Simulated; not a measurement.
**Sn (I4_1/amd): ballistic conductance**

Is Sn (I4_1/amd) a good ballistic conductor along one low-index direction?

Program: an electronic-structure code. Level of theory: plane-wave DFT, PBE, fully relativistic PAW files, spin-orbit coupling; ballistic transport by layer matching (Landauer), zero bias. Results are calculated unless marked as measured.

## (1) The structure

The structure is tetragonal, space group I4_1/amd (No. 141). The conventional cell has a = 5.839 Å, b = 5.839 Å, c = 3.188 Å, α = 90.00°, β = 90.00°, γ = 90.00°. Nearest to Sn lie 6 Sn at 3.03 to 3.19 Å.

Structure file:

```cif
data_structure
_symmetry_space_group_name_H-M 'I4_1/amd:1'
_symmetry_Int_Tables_number 141
_cell_length_a 5.8393
_cell_length_b 5.8393
_cell_length_c 3.1876
_cell_angle_alpha 90.000
_cell_angle_beta 90.000
_cell_angle_gamma 90.000
_cell_volume 108.69
loop_
_atom_site_label
_atom_site_type_symbol
_atom_site_symmetry_multiplicity
_atom_site_Wyckoff_symbol
_atom_site_fract_x
_atom_site_fract_y
_atom_site_fract_z
_atom_site_occupancy
Sn1 Sn 4 a 0.00000 0.00000 0.00000 1
```

## (2) Ground state

A single point of the primitive cell comes first: the pressure and the density of states show where the cell and the Fermi level stand.

input.yaml reads:

```yaml
crystal:
  lattice:
    - [-2.919644075, 2.919644075, 1.5938]
    - [2.919644075, -2.919644075, 1.5938]
    - [2.919644075, 2.919644075, -1.5938]
  atoms:
    - { symbol: Sn, position: [0.0, 0.0, 0.0] }
    - { symbol: Sn, position: [0.75, 0.25, 0.5] }
hamiltonian:
  xc: pbe
  pseudopotentials: { kind: paw_fr }
scf:
  occupations: { method: fermi_dirac, width: 0.1 }
magnetization:
  noncollinear: true
  spin_orbit: true
kpoints:
  mp_grid: { grid: [15, 15, 15] }
output:
  dos: { projected: false, e_range: [-8, 6], de: 0.05 }
  forces: true
  stress: true
```

Started as:

```bash
$ dft run input.yaml --threads 4 --pin off --max-ram 8192MiB --backend cpu --events-out ev --progress --plain --runs-dir out
```

Numbers of over 12 decimals in the logs are rounded to 6 here.

Output:

```text
Engine: dft, x86_64-unknown-linux-gnu
Pseudopotentials: kind: paw_fr
Pseudopotential: Sn, paw_fr, valence charge 14, recommended cutoff 420 eV (normal), Sn.paw#standard-fr
Functional definition: PBE
  parameter kappa = 0.804
  parameter beta = 0.066725
  exchange = pbe_x(kappa = kappa, mu = beta*pi^2/3)
  correlation = pbe_c(beta = beta)
non-collinear run that drives no moment, with spin-orbit: no starting moment large enough to seed its density (crystal.atoms[].spin), no starting occupations that ask for one, no magnetisation constraint and no magnetic field, so the semilocal B_xc is pinned to zero
Crystal: 2 atoms, lattice volume = 54.344 Å³
Basis set: ecut = 420 eV, 1093 PW (Γ), exchange–correlation on 60×60×60 points (8 copies of the dense FFT grid, shifted against one another)
Bands: 36, of which v1, the nominal top of the filled ones, is band 28 counted from 1 (27 counted from 0)
Symmetry: 16 space group operations + 16 with time reversal
Magnetic group: BNS 141.552 (UNI 1212), of the structure as read, at distance tolerance 3.8e-5 Å
k-points: 288 of 3375
Projection manifold: j_resolved (fully-relativistic pseudo-atomic orbitals)
Non-local potential: Sn, projectors of the file, l = 0: 2, l = 1: 4, l = 2: 4, l = 3: 4
PAW form: soft (Blöchl's): semilocal exchange-correlation on the pseudo side does not see the compensation charge
PAW one-centre angular grid: Sn, 590 points (default); XC on 64 Gauss nodes
Initial density: superposition of atomic densities (chi_scale 0.1, normalization cell)
Initial wavefunctions: pseudopotential atomic-orbital guess
Functional: x = pbe(κ = 0.804, μ = 0.219515), c = pbe(β = 0.066725)
SCF iter   1: F=—  HF=-12052.644513 eV  |F-HF|=—  |Δ(HF+E_count)|=         —  Δρ=1.44e-2  dr2=8.94e-2  dr2_m=0.00e0 (ungated)  ethr=3.10e-3  |M|=0.00e0 ∫|m|=0.00e0 μB  |m|>n=0.0e0 m-floor=0.0e0 τ_xc=0.0e0  β_m=0.30  ⟨swp⟩=9.3  Hψ=28462  notcnv=0  defer=50
preconditioner: auto → Kerker (q_TF=auto, 2.443 Å⁻¹)  [metal: Δε(μ)=0.005 eV  Ē_g=19.989 eV  σ=0.100 eV  W_gap=0.01  n_scr=16 (ndim 8)  ℏωp=26.7 eV  f_vac=0.000  D(μ)=0.94/eV (n_scr^D=4)]
spin=Noncollinear: Kerker preconditioning applied to the charge; magnetization (m_x, m_y, m_z) channels mix plain (no charge-response kernel on spin).
SCF iter   2: F=—  HF=-12052.639140 eV  |F-HF|=—  |Δ(HF+E_count)|=   5.37e-3  Δρ=1.14e-2  dr2=5.62e-2  dr2_m=0.00e0 (ungated)  ethr=3.19e-4  |M|=0.00e0 ∫|m|=0.00e0 μB  |m|>n=0.0e0 m-floor=0.0e0 τ_xc=0.0e0  β_m=0.65  ⟨swp⟩=1.2  Hψ=6408  notcnv=0  defer=84
SCF iter   3: F=—  HF=-12052.639462 eV  |F-HF|=—  |Δ(HF+E_count)|=   3.22e-4  Δρ=2.72e-3  dr2=2.13e-3  dr2_m=0.00e0 (ungated)  ethr=2.01e-4  |M|=0.00e0 ∫|m|=0.00e0 μB  |m|>n=0.0e0 m-floor=0.0e0 τ_xc=0.0e0  β_m=0.82  ⟨swp⟩=2.0  Hψ=10002  notcnv=0  defer=84
SCF iter   4: F=—  HF=-12052.638975 eV  |F-HF|=—  |Δ(HF+E_count)|=   4.87e-4  Δρ=8.45e-4  dr2=3.44e-4  dr2_m=0.00e0 (ungated)  ethr=7.61e-6  |M|=0.00e0 ∫|m|=0.00e0 μB  |m|>n=0.0e0 m-floor=0.0e0 τ_xc=0.0e0  β_m=0.81  ⟨swp⟩=2.0  Hψ=9034  notcnv=0  defer=84
SCF iter   5: F=—  HF=-12052.638974 eV  |F-HF|=—  |Δ(HF+E_count)|=   1.87e-6  Δρ=3.22e-4  dr2=5.10e-5  dr2_m=0.00e0 (ungated)  ethr=1.23e-6  |M|=0.00e0 ∫|m|=0.00e0 μB  |m|>n=0.0e0 m-floor=0.0e0 τ_xc=0.0e0  β_m=0.91  ⟨swp⟩=2.0  Hψ=9050  notcnv=0  defer=84
SCF iter   6: F=—  HF=-12052.638978 eV  |F-HF|=—  |Δ(HF+E_count)|=   4.37e-6  Δρ=6.66e-5  dr2=2.39e-6  dr2_m=0.00e0 (ungated)  ethr=1.82e-7  |M|=0.00e0 ∫|m|=0.00e0 μB  |m|>n=0.0e0 m-floor=0.0e0 τ_xc=0.0e0  β_m=0.95  ⟨swp⟩=2.0  Hψ=9061  notcnv=0  defer=96
SCF iter   7: F=-12052.638978 eV  HF=-12052.638978 eV  |F-HF|=5.21e-9  |Δ(HF+E_count)|=   4.06e-7  Δρ=9.09e-6  dr2=5.32e-8  dr2_m=0.00e0 (ungated)  ethr=3.57e-10  |M|=0.00e0 ∫|m|=0.00e0 μB  |m|>n=0.0e0 m-floor=0.0e0 τ_xc=0.0e0  ⟨swp⟩=6.0  Hψ=23530  notcnv=0
SCF 1 converged in 7 iterations: F = -12052.638978 eV  dr2 = 5.32e-8
  greatest PAW one-centre occupation: 0.990 electrons in one spin orbital (limit 2), on the Sn atom at site 0 (counted from 0), in its partial waves of l = 2
SCF converged after 7 iterations
Magnetization: |M| = 0.0000 μB,  M = (+0.0000, +0.0000, +0.0000) μB
Absolute magnetization: 0.0000 μB (∫|m|)
  site 0: m = (+0.0000, +0.0000, +0.0000) μB, |m| = 0.0000 μB  (R = 1.25 Å)
  site 1: m = (+0.0000, +0.0000, +0.0000) μB, |m| = 0.0000 μB  (R = 1.25 Å)
Free energy (F): -12052.638978 eV
Harris-Foulkes:  -12052.638978 eV  (|F-HF|=5.21e-9)
Internal energy: -12052.607624 eV  (E = F + TS)
E sigma→0 (E₀):  -12052.623301 eV
Entropy (-TS):   -0.031354 eV (-15.677 meV/atom)
Fermi energy:    10.716709 eV
--- Per-component energies (eV) ---
  E_band       = -164.135089
  E_kinetic    = 373.823572
  E_local      = -1701.475207  (includes V_loc(G=0)·N_el)
  E_nonlocal   = -64.323300
  E_hartree    = 1065.366428
  E_xc         = -765.906157
  E_vxc        = -192.585443  (∫ρ·V_xc dr)
  E_paw        = -8276.803489  (= ΣΔE_a)
  E_vpaw       = -710.298970  (= ΣTr[D̂ρ^β])
  E_aug_tail   = -0.000001  (compensation charges beyond the density's cutoff)
  E_ewald      = -2683.289471
  E_smearing   = -0.031354  (= −TS)
  E_closure    = -0.000000  (closes the sum)
  Σ components = -12052.638978   (vs F -12052.638978, Δ=0.00e0)
--- Forces (eV/Å), atoms counted from 1 ---
  atom   1  Sn     0.00000000     0.00000000    -0.00000000
  atom   2  Sn     0.00000000     0.00000000     0.00000000
  max |Σ_I F_I| component: 1.56e-17 eV/Å
--- Stress (GPa, compression-positive) ---
        2.718595       0.000000       0.000000
        0.000000       2.718595      -0.000000
        0.000000      -0.000000       1.800301
  P = ⅓ Tr σ = 2.4125 GPa (24.125 kbar)
--- Band table (eV; the first three rows and the last of 288) ---
  k-point 0: bands = [... 24 lower, 8.5469, 8.5469, 8.9374, 8.9374, 13.7090, 13.7090, 16.4959, 16.4959, ... 4 higher]
  k-point 1: bands = [... 24 lower, 8.6989, 8.6989, 9.1401, 9.1401, 13.8967, 13.8967, 16.2242, 16.2242, ... 4 higher]
  k-point 2: bands = [... 24 lower, 8.8951, 8.8951, 9.6187, 9.6187, 14.4461, 14.4461, 15.5680, 15.5680, ... 4 higher]
  k-point 287: bands = [... 24 lower, 5.9324, 5.9324, 6.0793, 6.0793, 15.7015, 15.7015, 15.7142, 15.7142, ... 4 higher]
```

Wall time 7.5 s (4 threads of AMD EPYC 9R45, shared host); peak memory 1.1 GiB; 29 s of CPU time.

Numbers from this step:

| Item | Value |
| --- | --- |
| free energy | -12052.6390 eV |
| energy at zero smearing | -12052.6233 eV |
| Fermi energy | 10.72 eV |
| pressure | 2.412 GPa |

The density of states has structure finer than the step of the table below, so its rows give means over 0.5 eV, whole bins alone (the curve runs from -8 to 3.1 eV). Peaks (eV: height): -6.85: 1.14, -5.30: 0.820, -1.30: 1.46, 0.90: 1.10, 2.65: 1.22.

Cut short of the highest computed levels, where the bands run out. Table of density of states by energy, zero at the Fermi level; means over each step:

energy (eV), density of states (states/eV a cell) and a bar from the least value:
```
     -7.5       0.88 ###############
     -7.0       1.05 ####################
     -6.5       0.69 ########
     -6.0       0.51 ###
     -5.5       0.63 #######
     -5.0       0.49 ##
     -4.5       0.42 
     -4.0       0.49 ##
     -3.5       0.91 ###############
     -3.0       0.93 ################
     -2.5       0.93 ################
     -2.0       1.06 ####################
     -1.5       1.37 ##############################
     -1.0       1.10 ######################
     -0.5       1.01 ###################
      0.0       0.94 #################
      0.5       0.96 #################
      1.0       1.00 ##################
      1.5       0.91 ###############
      2.0       1.03 ###################
      2.5       1.16 #######################
```

The pressure of 2.4 GPa shows that this functional would expand the cell, by an amount that the stiffness sets; the lattice is kept as given.

## (3) Current along the normal of (110)

The cell is set up so that its first two vectors span the (110) plane. A perfect crystal passes every channel, so the count of right-moving states at the Fermi level is the result. The mesh across the current, 18×24, is finer than the density's, because channels open and close sharply across the zone. Energies from -0.27 to 0.27 eV in steps of 0.036 eV cover the slope of the Fermi function at 300 K, so the program can form a conductance.

System of this step: Sn. Symmetry: I4_1/amd, No. 141, tetragonal system. The conventional cell has a = 5.839 Å, b = 5.839 Å, c = 3.188 Å, α = 90.00°, β = 90.00°, γ = 90.00°. Sn has 6 Sn at 3.03 to 3.19 Å nearest. built on the (1 1 0) plane.

input.yaml, the sections that differ from step 2:

```yaml
crystal:
  lattice:
    - [4.4259283195, 0.0, 0.0]
    - [1.1478714776, 2.9737492885, 0.0]
    - [0.0, 0.0, 8.2580004963]
  atoms:
    - { symbol: Sn, position: [0.0, 0.0, 0.0] }
    - { symbol: Sn, position: [0.5, 0.0, 0.25] }
    - { symbol: Sn, position: [0.0, 0.5, 0.5] }
    - { symbol: Sn, position: [0.5, 0.5, 0.75] }
kpoints:
  mp_grid: { grid: [10, 13, 5] }
output:
  transmission:
    leads: [[0, 0]]
    kmesh: [18, 24]
    e_range: [-0.27, 0.27]
    de: 0.036
# hamiltonian, scf, magnetization: as in step 2
```

Output:

```text
Warning: crystal.symmetry: narrowed to the stabiliser of the k-point mesh — unitary ops 16 → 8, anti-unitary 16 → 8; excluded 16 operations that carry a point of the 10×13×5 mesh (shift [0, 0, 0]) off the mesh (the run samples exactly the mesh kpoints.mp_grid names, as under crystal.symmetry.detect: false, and its converged state has the mesh's symmetry, not the crystal's; ε∞, the Born charges and the force constants [...]
[...]
Crystal: 4 atoms, lattice volume = 108.689 Å³
Basis set: ecut = 420 eV, 2147 PW (Γ)
Bands: 68, of which v1, the nominal top of the filled ones, is band 56 counted from 1 (55 counted from 0)
Symmetry: 8 space group operations + 8 with time reversal
k-points: 198 of 650
Projection manifold: j_resolved (fully-relativistic pseudo-atomic orbitals)
[...]
SCF iter   1: F=—  HF=-24105.293014 eV  |F-HF|=—  |Δ(HF+E_count)|=         —  Δρ=1.44e-2  dr2=1.80e-1  dr2_m=0.00e0 (ungated)  ethr=3.10e-3  |M|=0.00e0 ∫|m|=0.00e0 μB  |m|>n=0.0e0 m-floor=0.0e0 τ_xc=0.0e0  β_m=0.30  ⟨swp⟩=7.8  Hψ=33274  notcnv=0  defer=88
[...]
SCF iter   8: F=-24105.282164 eV  HF=-24105.282164 eV  |F-HF|=2.18e-11  |Δ(HF+E_count)|=   1.31e-7  Δρ=1.60e-6  dr2=2.57e-9  dr2_m=0.00e0 (ungated)  ethr=1.79e-10  |M|=0.00e0 ∫|m|=0.00e0 μB  |m|>n=0.0e0 m-floor=0.0e0 τ_xc=0.0e0  ⟨swp⟩=7.3  Hψ=24899  notcnv=0
SCF 1 converged in 8 iterations: F = -24105.282164 eV  dr2 = 2.57e-9
[...]
transmission: 242 of 2398 steps passed
transmission: 484 of 2398 steps passed
[...]
transmission: 2398 of 2398 steps passed
SCF converged after 8 iterations
Magnetization: |M| = 0.0000 μB,  M = (+0.0000, +0.0000, +0.0000) μB
Absolute magnetization: 0.0000 μB (∫|m|)
  site 0: m = (+0.0000, +0.0000, +0.0000) μB, |m| = 0.0000 μB  (R = 1.25 Å)
  site 1: m = (+0.0000, +0.0000, +0.0000) μB, |m| = 0.0000 μB  (R = 1.25 Å)
  site 2: m = (+0.0000, +0.0000, +0.0000) μB, |m| = 0.0000 μB  (R = 1.25 Å)
  site 3: m = (+0.0000, +0.0000, +0.0000) μB, |m| = 0.0000 μB  (R = 1.25 Å)
Free energy (F): -24105.282164 eV
[...]
Internal energy: -24105.221206 eV  (E = F + TS)
E sigma→0 (E₀):  -24105.251685 eV
Entropy (-TS):   -0.060958 eV (-15.239 meV/atom)
Fermi energy:    10.695722 eV
[...]
--- Band table (eV; the first three rows and the last of 198) ---
  k-point 0: bands = [... 52 lower, 11.2846, 11.2846, 11.2847, 11.2847, 12.3327, 12.3327, 12.3328, 12.3328, ... 8 higher]
  k-point 1: bands = [... 52 lower, 10.3908, 10.3908, 11.5239, 11.5239, 12.3365, 12.3365, 13.2631, 13.2631, ... 8 higher]
  k-point 2: bands = [... 52 lower, 10.1135, 10.1135, 10.8084, 10.8084, 13.5134, 13.5134, 14.3177, 14.3177, ... 8 higher]
  k-point 197: bands = [... 52 lower, 9.0855, 9.0855, 9.3206, 9.3206, 9.7186, 9.7186, 9.8729, 9.8729, ... 8 higher]
--- Transmission ---
  basis      : 117 plane waves across, 11 finite elements along
  points     : 218, standing for a mesh of 18 x 24
  filling    : by the input's occupations and mesh, since the crystals that have channels conduct as metals do. If one of these is a semiconductor, that mesh has misplaced its level
  energies   : 16 from -0.270000 to 0.270000 eV about the Fermi level, 0.036000 eV apart; the leads are filled to 0.000000 eV, and channels, transmission and decay are at 0.018000 eV
  crystal 0  : Sn4, at the sites [0, 0], period 8.2580 Å: whole cells are its period
    offset         : up to 0.0000 Å between an atom of the period and one for which it stands
    filled         : 12.0 meV under the level at which it is neutral
    channels       : 3.212963e0 of both spins
    conductance    : 9.3055e14 S/m² at 300 K; may be off by some 0.0 % by where its bands' edges are placed, 7.0 % from the k-mesh, 0.1 % from the distance to neutral
    slowest decay  : 0.0246 /Å at (0.0556, 0.2917)
```

Wall time 8.5 min (4 threads); peak memory 2.2 GiB; 31 min of CPU time.

Numbers from this step:

```yaml
free_energy: -24105.2822 eV
energy_at_zero_smearing: -24105.2517 eV
fermi_energy: 10.70 eV
cell_area: 13.16 Å²
ballistic_conductance_of_the_lead: 9.31e14 S/m²
estimated_errors_of_the_lead_s_conductance: 0, 7, 0.1 % (band edges, k-mesh, distance from neutral)
lead_conductance_per_cell: 1.581 G₀
```

Both spins together. Table of open channels, zone mean, lead by energy, zero at the Fermi level:

| energy (eV) | open channels, zone mean, lead |
| --- | --- |
| -0.270 | 3.19 |
| -0.234 | 3.19 |
| -0.198 | 3.24 |
| -0.162 | 3.14 |
| -0.126 | 3.05 |
| -0.090 | 3.02 |
| -0.054 | 3.05 |
| -0.018 | 3.18 |
| 0.018 | 3.21 |
| 0.054 | 3.12 |
| 0.090 | 3.15 |
| 0.126 | 3.16 |
| 0.162 | 3.18 |
| 0.198 | 3.15 |
| 0.234 | 3.20 |
| 0.270 | 3.18 |

Open channels over k1 and k2. At -0.0180 eV from the Fermi level (the log's summary may quote the solved energy on the other side of it), spin spinor.

Ten even steps from '_' (0.00) to '@' (6.00):
```
**----------------****----------****
------------------****--******--****
@@@@--------@@@@@@**********--****@@
------------------__****__****__----
--------------****--**************--
****************--**--------********
**@@@@@@****----********--****----**
********------****--****--****------
******------******************------
******----********************------
****------********************------
****----**********************----**
**------********************------**
**------********************----****
**------******************------****
**------****--****--****------******
****----****--********----****@@@@@@
**********--------**--**************
----**************--****------------
------__****__****__----------------
@@@@****--**********@@@@@@--------@@
--****--******--****----------------
******----------****----------------
****------------******------------**
```
Columns: k1 (b1) from -0.5 to 0.444; rows upwards: k2 (b2) from -0.5 to 0.458.

Spin spinor, k parallel (0, 0); listed up to 1.5 Å⁻¹. Table of Im kz of the slowest decaying states by energy, zero at the Fermi level:

| energy (eV) | decay 1 (Å⁻¹) | decay 2 (Å⁻¹) |
| --- | --- | --- |
| -0.270 | 0.491 | 1.18 |
| -0.234 | 0.485 | 1.18 |
| -0.198 | 0.480 | 1.17 |
| -0.162 | 0.474 | 1.17 |
| -0.126 | 0.469 | 1.17 |
| -0.090 | 0.464 | 1.16 |
| -0.054 | 0.459 | 1.16 |
| -0.018 | 0.454 | 1.16 |
| 0.018 | 0.449 | 1.15 |
| 0.054 | 0.444 | 1.15 |
| 0.090 | 0.439 | 1.15 |
| 0.126 | 0.435 | 1.15 |
| 0.162 | 0.430 | 1.14 |
| 0.198 | 0.425 | 1.14 |
| 0.234 | 0.421 | 1.14 |
| 0.270 | 0.416 | 1.13 |

[end of part 1 of 2]

[Logs are printed without paths, hosts, clocks, repeated set-up lines and the standing remarks that a program may print on its own settings, such as how far it seeks lower states.]

[Hosts, paths, dates, database ids (printed as entryN), source tags and the programs' standing remarks are cut or masked in the printed files.]
